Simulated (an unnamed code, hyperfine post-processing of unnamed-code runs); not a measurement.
# 23Na NMR of paramagnetic NaFeO2, part 2 of 2

Wanted: contact shifts and dipolar anisotropies of 23Na and 17O in paramagnetic NaFeO2 at 330 K.

DFT, PBEsol+U, plane-wave PAW, default files, collinear spin, scalar-relativistic.

So far. Step 2 (The ferromagnetic state): Spin density in the ac plane at fractional y = 0.000, with atoms of Na within 0.2 Å of it.

In doubt: where a d or f shell is part filled, a hybrid can land on a higher state (unnamed code), so the values of those runs are not to be relied on.

**3. Reversing single moments**

Above the ordering point the moments are not free: their couplings set the Weiss constant, which scales every shift. Reversing one ion measures these couplings, and shows at once how much of each shift that ion sends.

Contents of input.yaml:

```yaml
crystal:
  lattice:
    - [-3.01873774, 5.22860714, 0.0]
    - [-3.01873774, 0.0, 0.0]
    - [-1.50936887, 0.87143452, 5.31135646]
  atoms:
    - { symbol: Fe, position: [0.25, 0.5, 0.5], spin: -3.9 }
    - { symbol: Fe, position: [0.75, 0.5, 0.5], spin: 3.9 }
    - { symbol: Na, position: [0.0, 0.0, 0.0] }
    - { symbol: Na, position: [0.5, 0.0, 0.0] }
    - { symbol: O, position: [0.382572147, 0.7651428553, 0.7045699954] }
    - { symbol: O, position: [0.882572147, 0.7651428553, 0.7045699954] }
    - { symbol: O, position: [0.117427853, 0.2348571447, 0.2954300046] }
    - { symbol: O, position: [0.617427853, 0.2348571447, 0.2954300046] }
magnetization:
  spin_polarized: true
kpoints:
  mp_grid: { grid: [8, 8, 8] }
scf:
  lower_state_search: "off"
  occupations: { method: fermi_dirac, width: 0.02 }
hamiltonian:
  xc: pbesol
  hubbard: [{ species: Fe, l: d, u_eff: 4 }]
output:
  efg:
    contact_densities: true
    quadrupole_moments_barn: { Na: 0.104, O: -0.02558 }
  forces: false
```

Run with:

```console
$ dft run input.yaml --threads 4 --pin off --max-ram 8192MiB --backend cpu --events-out ev --progress --plain --runs-dir out
```

What it wrote:

```text
[a pick of lines, long numbers rounded; other set-up, energy and force rows are left out]
[...]
atom   1  Fe V_zz =    +2.078085   η = 0.0425   by run symmetry: allowed
[...]
atom   2  Fe V_zz =    +2.078112   η = 0.0424   by run symmetry: allowed
[...]
atom   3  Na V_zz =    -1.029959   η = 0.0310   by run symmetry: allowed   C_q = -2.5900 MHz
[...]
atom   4  Na V_zz =    -1.029959   η = 0.0310   by run symmetry: allowed   C_q = -2.5900 MHz
[...]
atom   5  O  V_zz =    -1.239943   η = 0.1177   by run symmetry: allowed   C_q = +0.7669 MHz
[...]
atom   6  O  V_zz =    -1.239939   η = 0.1178   by run symmetry: allowed   C_q = +0.7669 MHz
[...]
atom   7  O  V_zz =    -1.239943   η = 0.1177   by run symmetry: allowed   C_q = +0.7669 MHz
[...]
atom   8  O  V_zz =    -1.239939   η = 0.1178   by run symmetry: allowed   C_q = +0.7669 MHz
[...]
Occupation matrices written to <dir>
```

Wall time 26 s (4 threads of Arm Neoverse V1, shared host); peak memory 1.2 GiB.

The parallel state has -14090.6244 eV at zero smearing. Each flip reverses one ion with all its periodic images. It gives an energy and, by half the change of the contact field, the share of that set of ions in each shift at 330 K (ppm; atoms of one site can get unlike shares):

```tsv
atom reversed	energy (eV)	change (meV)	Na	O
Fe1	-14090.6565	-32.0	4370	18800 / 35400
```

In mean-field theory Θ = ΔE (S + 1) / (6 S k_B): Θ = -87 K. Couplings between an ion and its own images are missing, and in this cell images lie no farther than 1.2 times the shortest distance between magnetic ions, so couplings that may matter are lost and this Θ is not relied on. Θ = 0 is used for the shifts.

**4. Cost against result**

Spin transfer to the ligands hangs on how far the functional delocalises the open shell, so other levels show how much the fields depend on it.

Contact fields (T) with all moments parallel; times on 4 threads of Arm Neoverse V1, shared host. PBE0 ran on a 5×5×5 mesh, against 8×8×8 for the first row.

```tsv
level	moment (μB)	time	Na	O
PBEsol +U Fe 4 eV	10.00	45 s	1.84	11.4
PBEsol +U Fe 2 eV	10.00	25 s	2.00	12.0
PBE0 (in doubt)	10.00	2.6 min	1.20	13.0
```

Not finished: PBEsol+U on JTH files (refused after 0.03 s).

**5. Scaling to the paramagnet**

The shift is δ = B · g μB (S + 1) / (3 k_B (T − Θ)) with g = 2; at 330 K and Θ = 0 K one tesla gives 4749 ppm. The anisotropy is a sum over point dipoles on the Fe ions, scaled alike; on atoms bound to Fe, spin in their own p shell adds an anisotropy that this leaves out.

```tsv
site	nucleus	δ_iso (ppm)	with the calculated Θ	reduced anisotropy (ppm)	asymmetry
Na	23Na	8730	6920	3990	0.00
O	17O	54200	42900	-1830	0.00
```

The reduced anisotropy is δ_zz − δ_iso, with zz the principal value farthest from δ_iso. The Weiss constant adds its own doubt: exchange couplings from semilocal functionals with a U can miss even their sign, and a Θ lower by 100 K would lower every shift by 23 %.

23Na MAS at 9.4 T (105.9 MHz), 62.5 kHz, 330 K; contact and dipolar shift alone, no orbital or quadrupolar part; lines under 1.5 % of the strongest are left out. Lines of the NMR spectrum (strongest = 100):

```tsv
position (ppm)	label	intensity
5782.5	Na -5	4.0
6372.6	Na -4	19
6962.6	Na -3	76
7552.6	Na -2	100
8142.7	Na -1	57
8732.7	Na centre	25
9322.7	Na +1	30
9912.7	Na +2	38
10502.8	Na +3	20
11092.8	Na +4	38
11682.8	Na +5	25
12272.9	Na +6	14
12862.9	Na +7	5.7
13452.9	Na +8	1.9
```

**6. A run that failed**

One trial run was spoilt on purpose (a moment without spin polarisation).

Changes to input.yaml since step 3:

```diff
@@ -6,4 +6,4 @@
   atoms:
-    - { symbol: Fe, position: [0.25, 0.5, 0.5], spin: -3.9 }
-    - { symbol: Fe, position: [0.75, 0.5, 0.5], spin: 3.9 }
+    - { symbol: Fe, position: [0.25, 0.5, 0.5], spin: 2.0 }
+    - { symbol: Fe, position: [0.75, 0.5, 0.5], spin: 5.0 }
     - { symbol: Na, position: [0.0, 0.0, 0.0] }
@@ -14,4 +14,2 @@
     - { symbol: O, position: [0.617427853, 0.2348571447, 0.2954300046] }
-magnetization:
-  spin_polarized: true
 kpoints:
@@ -21,2 +19,3 @@
   occupations: { method: fermi_dirac, width: 0.02 }
+  max_iter: 50
 hamiltonian:
@@ -28,2 +27,2 @@
     quadrupole_moments_barn: { Na: 0.104, O: -0.02558 }
-  forces: false
+  forces: true
```

What it wrote:

```text
Error: inconsistent input (magnetization.spin_polarized): false but per-atom `spin:`, `per_species`, `initial_magnetization`, `magnetic_field`, or `spin_locking` is set
```

It took 0.03 s on 4 threads; peak memory 0.031 GiB.

The program refused it. It gives no fields.

**7. Summary of results**

```
spin of Fe                                   : 2.50
Weiss constant, mean field (rough, not used) : -87 K
23Na contact shift at 330 K, Θ = 0 K         : 8730 ppm
17O contact shift at 330 K, Θ = 0 K          : 54200 ppm
```

What this shows: At 330 K the Fe moments shift 23Na on Na by 8730 ppm and 17O on O by 54200 ppm, scaled with a pure Curie law. No measured Weiss constant is at hand, and the one from single flips is too rough to scale with, so the shifts are given for a pure Curie law; each 30 K of Θ would move them by about 9 %. The flip reverses only 4 of the 6 nearest couplings; if all are alike and farther ones are small, Θ would be near -130 K, and at 330 K every shift would be 0.72 times the value at Θ = 0. The calculated Θ of -87 K would multiply them by 0.79. Over the levels shown that keep the moment and carry no mark, the field at Na runs from 1.84 T (PBEsol +U Fe 4 eV) to 2.00 T (PBEsol +U Fe 2 eV). 1 further run of this session (trial settings, or flips that did not finish) is not shown. All this holds only well above the ordering temperature and the strongest exchange, neither of which is computed. The orbital (chemical) shift and the pseudocontact shift from g anisotropy are not included. For anions bound to the magnetic ion the point-dipole anisotropy lacks the spin in their own p orbitals, and their lines are broad and relax fast. On O total and valence fields differ by over a quarter of the total (by up to 0.37 times the total); that core part hangs on the functional and on the program's treatment of the cores, and where it exceeds the total neither size nor sign of the shift is settled. The dipole sum is for a spherical crystallite; bulk susceptibility, which broadens real lines, and quadrupolar couplings are left out.

[Logs are printed without paths, hosts, clocks, repeated set-up lines and the standing remarks that a program may print on its own settings, such as how far it seeks lower states.]

[Hosts, paths, dates, database ids (printed as entryN), source tags and the programs' standing remarks are cut or masked in the printed files.]
